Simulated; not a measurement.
## Charge state −1 of As_O in GaBO3 (R-3c)

Aim: the structure, spin and electronic states of As_O in GaBO3 (R-3c) with charge −1. The model is a cell of 80 host atoms with 1 O taken out and 1 As put in.

Calculated with an electronic-structure code; plane-wave PAW DFT, PBEsol and LDA; relaxation and single points of a defect supercell at fixed charge in a uniform background.

This is a report of a sequence of runs, with most program output left out.

## Step 1: Set-up

The cell holds 80 atoms: 16 Ga, 16 B, 47 O and 1 As. Cell: a = 10.832 Å, b = 10.832 Å, c = 10.832 Å, α = 50.1°, β = 50.1°, γ = 50.1°. It derives from GaBO3 (space group R-3c). Nearest the centre at fractional (0.625, 0.474, 0.276): As46 at 0.00 Å, B63 at 1.38 Å, Ga72 at 1.99 Å, Ga41 at 1.99 Å, O77 at 2.39 Å, O25 at 2.39 Å, O68 at 2.75 Å, O28 at 2.75 Å. The cell carries charge −1.

Screening for the image-charge correction: ε∞ = (3.90, 3.90, 3.48), ε0 = (10.39, 10.39, 11.08), computed on the host (DFPT, PBEsol).

The cell's shortest repeat is 9.2 Å.

## Step 2: Relaxation, PBEsol

Each atom starts 0.08 Å or so off its site in a random direction: a symmetric start keeps its symmetry, and would miss off-centre moves and Jahn–Teller distortions. Forces are taken at one point at (¼, ¼, ¼). The cell holds 1 electron more than the neutral one, with a uniform background that keeps it neutral on the whole.

Input file qm1.relax/input.yaml:

```yaml
crystal:
  lattice:
    - [4.58490462, 2.64709591, 9.44984534]
    - [-4.58490462, 2.64709591, 9.44984534]
    - [0.0, -5.29419183, 9.44984534]
  atoms:
    - { symbol: Ga, position: [0.25, 0.25, 0.25] }
    - { symbol: Ga, position: [0.0, 0.0, 0.0] }
    - { symbol: B, position: [0.125, 0.125, 0.125] }
    - { symbol: B, position: [0.375, 0.375, 0.375] }
    - { symbol: O, position: [0.47446154, 0.27553846, 0.125] }
    - { symbol: O, position: [0.125, 0.47446154, 0.27553846] }
    - { symbol: O, position: [0.27553846, 0.125, 0.47446154] }
    - { symbol: O, position: [0.375, 0.02553846, 0.22446154] }
    - { symbol: O, position: [0.22446154, 0.375, 0.02553846] }
    - { symbol: O, position: [0.02553846, 0.22446154, 0.375] }
    - { symbol: Ga, position: [0.25, 0.25, 0.75] }
    - { symbol: Ga, position: [0.0, 0.0, 0.5] }
    - { symbol: B, position: [0.125, 0.125, 0.625] }
    - { symbol: B, position: [0.375, 0.375, 0.875] }
    - { symbol: O, position: [0.47446154, 0.27553846, 0.625] }
    - { symbol: O, position: [0.125, 0.47446154, 0.77553846] }
    - { symbol: O, position: [0.27553846, 0.125, 0.97446154] }
    - { symbol: O, position: [0.375, 0.02553846, 0.72446154] }
    - { symbol: O, position: [0.22446154, 0.375, 0.52553846] }
    - { symbol: O, position: [0.02553846, 0.22446154, 0.875] }
    - { symbol: Ga, position: [0.25, 0.75, 0.25] }
    - { symbol: Ga, position: [0.0, 0.5, 0.0] }
    - { symbol: B, position: [0.125, 0.625, 0.125] }
    - { symbol: B, position: [0.375, 0.875, 0.375] }
    - { symbol: O, position: [0.47446154, 0.77553846, 0.125] }
    - { symbol: O, position: [0.125, 0.97446154, 0.27553846] }
    - { symbol: O, position: [0.27553846, 0.625, 0.47446154] }
    - { symbol: O, position: [0.375, 0.52553846, 0.22446154] }
    - { symbol: O, position: [0.22446154, 0.875, 0.02553846] }
    - { symbol: O, position: [0.02553846, 0.72446154, 0.375] }
    - { symbol: Ga, position: [0.25, 0.75, 0.75] }
    - { symbol: Ga, position: [0.0, 0.5, 0.5] }
    - { symbol: B, position: [0.125, 0.625, 0.625] }
    - { symbol: B, position: [0.375, 0.875, 0.875] }
    - { symbol: O, position: [0.47446154, 0.77553846, 0.625] }
    - { symbol: O, position: [0.125, 0.97446154, 0.77553846] }
    - { symbol: O, position: [0.27553846, 0.625, 0.97446154] }
    - { symbol: O, position: [0.375, 0.52553846, 0.72446154] }
    - { symbol: O, position: [0.22446154, 0.875, 0.52553846] }
    - { symbol: O, position: [0.02553846, 0.72446154, 0.875] }
    - { symbol: Ga, position: [0.75, 0.25, 0.25] }
    - { symbol: Ga, position: [0.5, 0.0, 0.0] }
    - { symbol: B, position: [0.625, 0.125, 0.125] }
    - { symbol: B, position: [0.875, 0.375, 0.375] }
    - { symbol: O, position: [0.97446154, 0.27553846, 0.125] }
    - { symbol: As, position: [0.625, 0.47446154, 0.27553846] }
    - { symbol: O, position: [0.77553846, 0.125, 0.47446154] }
    - { symbol: O, position: [0.875, 0.02553846, 0.22446154] }
    - { symbol: O, position: [0.72446154, 0.375, 0.02553846] }
    - { symbol: O, position: [0.52553846, 0.22446154, 0.375] }
    - { symbol: Ga, position: [0.75, 0.25, 0.75] }
    - { symbol: Ga, position: [0.5, 0.0, 0.5] }
    - { symbol: B, position: [0.625, 0.125, 0.625] }
    - { symbol: B, position: [0.875, 0.375, 0.875] }
    - { symbol: O, position: [0.97446154, 0.27553846, 0.625] }
    - { symbol: O, position: [0.625, 0.47446154, 0.77553846] }
    - { symbol: O, position: [0.77553846, 0.125, 0.97446154] }
    - { symbol: O, position: [0.875, 0.02553846, 0.72446154] }
    - { symbol: O, position: [0.72446154, 0.375, 0.52553846] }
    - { symbol: O, position: [0.52553846, 0.22446154, 0.875] }
    - { symbol: Ga, position: [0.75, 0.75, 0.25] }
    - { symbol: Ga, position: [0.5, 0.5, 0.0] }
    - { symbol: B, position: [0.625, 0.625, 0.125] }
    - { symbol: B, position: [0.875, 0.875, 0.375] }
    - { symbol: O, position: [0.97446154, 0.77553846, 0.125] }
    - { symbol: O, position: [0.625, 0.97446154, 0.27553846] }
    - { symbol: O, position: [0.77553846, 0.625, 0.47446154] }
    - { symbol: O, position: [0.875, 0.52553846, 0.22446154] }
    - { symbol: O, position: [0.72446154, 0.875, 0.02553846] }
    - { symbol: O, position: [0.52553846, 0.72446154, 0.375] }
    - { symbol: Ga, position: [0.75, 0.75, 0.75] }
    - { symbol: Ga, position: [0.5, 0.5, 0.5] }
    - { symbol: B, position: [0.625, 0.625, 0.625] }
    - { symbol: B, position: [0.875, 0.875, 0.875] }
    - { symbol: O, position: [0.97446154, 0.77553846, 0.625] }
    - { symbol: O, position: [0.625, 0.97446154, 0.77553846] }
    - { symbol: O, position: [0.77553846, 0.625, 0.97446154] }
    - { symbol: O, position: [0.875, 0.52553846, 0.72446154] }
    - { symbol: O, position: [0.72446154, 0.875, 0.52553846] }
    - { symbol: O, position: [0.52553846, 0.72446154, 0.875] }
  host:
    repeats: [2, 2, 2]
    atoms:
      - { symbol: Ga, position: [0.5, 0.5, 0.5] }
      - { symbol: Ga, position: [0.0, 0.0, 0.0] }
      # ... 8 more atoms of the perfect host
total_charge: -1
basis:
  ecutwfc: 420
  xc_grid: 2
hamiltonian:
  xc: pbesol
kpoints:
  mp_grid: { grid: [1, 1, 1], shift: [0.25, 0.25, 0.25] }
scf:
  occupations: { method: fixed }
  max_iter: 100
output:
  forces: true
  charged_corrections:
    epsilon: [3.9, 3.9, 3.48]
    static_epsilon: [10.39, 10.39, 11.08]
    defect_position: [0.625, 0.474446, 0.275554]
relax:
  f_tol: 0.02
  max_steps: 80
  random_displacement: { amplitude: 0.08, seed: 145 }
checkpoint:
  write: "../qm1.relax.run"
  compress: false
  write_wavefunctions: true
  write_every: 100000
```

On the command line:

```
$ dft run input.yaml --threads 4 --pin off --max-ram 6594MiB --backend cpu --events-out ev --progress --plain --runs-dir out
```

It took 2.4 min on 4 threads of Arm Neoverse V2, shared host; peak memory 1.8 GiB; 9.1 min of CPU time.

Relaxation path:

| step | energy less that of the first step (eV) | largest force component (eV/Å) |
| --- | --- | --- |
| 1 | 0.0000 | 29.9569 |
| 2 | -10.8008 | 11.6953 |
| 3 | -14.5059 | 1.8333 |
| 4 | -14.6109 | 2.2435 |
| 5 | -15.0484 | 0.4610 |
| 6 | -15.1549 | 0.8710 |
| 7 | -15.1343 | 1.0997 |
| 8 | -15.2583 | 0.1203 |
| 9 | -15.2617 | 0.0790 |
| 10 | -15.2635 | 0.0334 |
| 11 | -15.2640 | 0.0178 |

Relaxation step 7 was tried and not accepted.

The atoms that moved most (Å, from the sites as typed, ahead of the random displacement, the mean shift of all atoms taken out):

| atom | dx | dy | dz | length |
| --- | --- | --- | --- | --- |
| As46 | 0.387 | -0.073 | 0.350 | 0.527 |
| Ga41 | 0.076 | -0.023 | -0.281 | 0.292 |
| O68 | 0.060 | 0.125 | 0.246 | 0.283 |
| Ga72 | -0.130 | -0.196 | 0.131 | 0.268 |
| B63 | -0.067 | 0.240 | 0.091 | 0.266 |
| B44 | -0.126 | 0.007 | -0.204 | 0.240 |
| O59 | -0.052 | -0.027 | 0.232 | 0.240 |
| O77 | -0.026 | 0.189 | -0.013 | 0.191 |

The largest force component ends at 0.0178 eV/Å, within the tolerance of 0.02 eV/Å. The energy fell by 15.26 eV, counted from the randomly displaced start.

Neighbours of As46 at the end:

```
atom  distance (Å)
 B63         1.911
 B44         2.111
Ga72         2.205
Ga41         2.227
 O47         2.613
 O59         2.626
 O45         2.628
 O68         2.654
 O77         2.709
```

Among the atoms that came to bonding distance: B44–As46 2.11 Å (from 2.86).

## Step 3: Levels and charges at this geometry

This run also reports how far each state near the gap is spread.

Input file qm1.point/input.yaml:

```yaml
crystal:
  checkpoint: "../qm1.relax.run"
  host: checkpoint
total_charge: -1
basis:
  ecutwfc: 420
  xc_grid: 2
hamiltonian:
  xc: pbesol
kpoints:
  mp_grid: { grid: [1, 1, 1], shift: [0.25, 0.25, 0.25] }
scf:
  occupations: { method: fixed }
  max_iter: 100
output:
  forces: true
  eigenvalues: true
  charged_corrections:
    epsilon: [3.9, 3.9, 3.48]
    static_epsilon: [10.39, 10.39, 11.08]
    defect_position: [0.625, 0.474446, 0.275554]
  eigenstates: { localisation: true }
  populations: true
  band_densities: [{ bands: [v1, v1] }, { bands: [c1, c1] }]
  write_density: true
  write_potential: true
  volumetric_format: npy
  elf: true
checkpoint:
  read: "../qm1.relax.run"
  write: "../qm1.point.run"
  compress: false
  write_wavefunctions: false
  write_every: 100000
```

The job ended after 16 s (4 threads; peak memory 1.6 GiB; 59 s of CPU time).

States next to the filling edge at the first k-point, on the run's own zero (eigenstates.tsv). The participation number counts the atoms that a state is spread over, of 80; bands count from 0.

```csv
spin,band,energy (eV),occupation,participation,largest share on,share
both,271,7.949,2.00,13.7,O76,0.17
both,272,8.049,2.00,10.5,O45,0.23
both,273,8.083,2.00,6.8,O59,0.34
both,274,9.335,2.00,9.3,As46,0.25
both,275,9.458,2.00,8.7,As46,0.22
both,276,10.073,2.00,7.0,As46,0.31
both,277,12.292,0.00,62.9,Ga22,0.04
both,278,12.688,0.00,57.9,B63,0.05
both,279,13.410,0.00,19.6,B63,0.19
both,280,13.675,0.00,41.2,Ga22,0.10
both,281,13.750,0.00,56.7,Ga62,0.04
```

Under PBEsol at one point at (¼, ¼, ¼), the highest filled state is spread over 7 of 80 atoms, and the lowest empty one, 2.22 eV above it, is spread over 63 of 80 atoms.

Löwdin populations of the atoms near the centre, and their excess over far atoms of the same element, which can also hold differences between inequivalent host sites (the log counts sites from 0):

```csv
atom,distance from the centre (Å),electrons,excess
As46,0.52,14.776,-
B63,1.63,2.694,0.273
Ga41,2.22,12.178,0.202
Ga72,2.27,12.188,0.212
O25,2.48,6.481,-0.014
O77,2.58,6.470,-0.025
B44,2.62,2.626,0.205
O28,2.66,6.495,0.000
```

Smooth density of the highest filled band in the ab plane at fractional z = 0.276, through the centre, with atoms of Ga and O and As within 0.45 Å of it.

Values in Å⁻³, 13 rows by 16 columns, each cell a mean:
```
0.00 0.00 0.01 0.00 0.00 0.00 0.00 0.00 0.00 0.00 0.00 0.00 0.00 0.00 0.00 0.00
0.00 0.00 0.00 0.00 0.00 0.00 0.00 0.00 0.00 0.00 0.00 0.00 0.00 0.00 0.00 0.00
0.00 0.00 0.00 0.00 0.00 0.00 0.00 0.00 0.00 0.00 0.00 0.00 0.00 0.00 0.00 0.00
0.00 0.00 0.00 0.00 0.00 0.00 0.00 0.00 0.00 0.00 0.00 0.00 0.00 0.00 0.00 0.00
0.00 0.00 0.00 0.00 0.00 0.00 0.00 0.00 0.01 0.00 0.00 0.00 0.00 0.00 0.00 0.00
0.00 0.00 0.00 0.00 0.00 0.00 0.00 0.01 0.03 0.03 0.01 0.01 0.01 0.03 0.04 0.01
0.00 0.03 0.03 0.01 0.00 0.00 0.01 0.00 0.03 0.08 0.03 0.08 0.08 0.06 0.05 0.03
0.00 0.00 0.01 0.00 0.00 0.00 0.00 0.00 0.01 0.04 0.04 0.03 0.24 0.11 0.02 0.00
0.00 0.00 0.00 0.00 0.00 0.00 0.00 0.00 0.00 0.01 0.02 0.01 0.08 0.09 0.03 0.00
0.01 0.00 0.00 0.00 0.00 0.00 0.00 0.00 0.00 0.00 0.00 0.00 0.00 0.01 0.01 0.00
0.00 0.00 0.00 0.00 0.00 0.00 0.00 0.00 0.00 0.00 0.00 0.00 0.00 0.00 0.00 0.00
0.00 0.00 0.00 0.00 0.00 0.00 0.00 0.00 0.00 0.00 0.00 0.00 0.00 0.00 0.00 0.00
0.00 0.00 0.00 0.00 0.00 0.00 0.00 0.00 0.00 0.00 0.00 0.00 0.00 0.00 0.00 0.00
```
Columns run along a (10.8 Å), rows up along b (10.8 Å). Atoms in or near the plane, at fractional coordinates: Ga at (0.23, 0.25), O at (0.13, 0.48), O at (0.37, 0.03), Ga at (0.25, 0.75), O at (0.12, 0.98), O at (0.38, 0.52), Ga at (0.75, 0.23), As at (0.67, 0.44), O at (0.88, 0.02), Ga at (0.75, 0.75), O at (0.62, 0.98), O at (0.90, 0.54).

Smooth density of the lowest empty band in the ab plane at fractional z = 0.276, through the centre, with atoms of Ga and O and As within 0.45 Å of it.

Values in units of 1e-2 Å⁻³, 13 rows by 16 columns, each cell a mean:
```
 0.1  1.2  2.4  0.2  0.1  0.1  0.1  0.0  0.0  0.8  2.2  0.3  0.1  0.1  0.1  0.1
 0.1  0.2  0.4  0.2  0.1  0.3  0.3  0.1  0.1  0.2  0.3  0.2  0.1  0.2  0.3  0.1
 0.0  0.2  1.0  0.8  0.9  0.3  0.2  0.1  0.0  0.1  0.9  0.6  0.7  0.2  0.1  0.1
 0.0  0.1  0.3  0.4 -0.1  1.0  0.1  0.0  0.0  0.0  0.3  0.1 -0.2  0.9  0.1  0.1
 0.2  0.2  0.1  0.3  1.0  1.1  0.3  0.0  0.0  0.1  0.1  0.3  0.8  0.9  0.4  0.1
 0.0  0.1  0.1  0.0  0.1  0.3  0.1  0.0  0.1  0.2  0.2  0.1  0.0  0.2  0.2  0.1
 0.1  0.9  1.4  0.1  0.0  0.3  0.0  0.0  0.1  0.8  0.3  0.2  0.1  0.2  0.1  0.1
 0.2  0.3  1.0  0.3  0.0  0.2  0.2  0.1  0.1  0.2  0.5  0.2  0.2  0.0  0.1  0.2
 0.1  0.5  1.0  0.8  0.3  0.1  0.2  0.2  0.1  0.1  0.1  0.2  0.1  0.0  0.1  0.1
 0.0  0.1  0.8 -1.3  0.6  0.4  0.0  0.0  0.0  0.0  0.3  0.2  0.3  0.1  0.0  0.0
 0.1  0.0  0.1  0.7  1.0  1.0  0.2  0.0  0.1  0.0  0.1  0.3  0.4  0.7  0.2  0.1
 0.1  0.1  0.1  0.1  0.2  0.3  0.2  0.1  0.1  0.1  0.1  0.2  0.3  0.4  0.3  0.2
 0.1  0.4  0.2  0.0  0.1  0.3  0.1  0.0  0.0  0.3  0.2  0.0  0.0  0.2  0.1  0.1
```
Columns run along a (10.8 Å), rows up along b (10.8 Å). Atoms in or near the plane, at fractional coordinates: Ga at (0.23, 0.25), O at (0.13, 0.48), O at (0.37, 0.03), Ga at (0.25, 0.75), O at (0.12, 0.98), O at (0.38, 0.52), Ga at (0.75, 0.23), As at (0.67, 0.44), O at (0.88, 0.02), Ga at (0.75, 0.75), O at (0.62, 0.98), O at (0.90, 0.54).

(Continued in part 2 of 2.)

[Logs are printed without paths, hosts, clocks, repeated set-up lines and the standing remarks that a program may print on its own settings, such as how far it seeks lower states.]

[Hosts, paths, dates, database ids (printed as entryN), source tags and the programs' standing remarks are cut or masked in the printed files.]

[A defect's name tells the site on which it was built; relaxed atoms can leave that site.]

[For some hosts the program warned that the k-mesh of the response run may be too coarse for force constants and the static dielectric constant; such warnings are not shown here.]
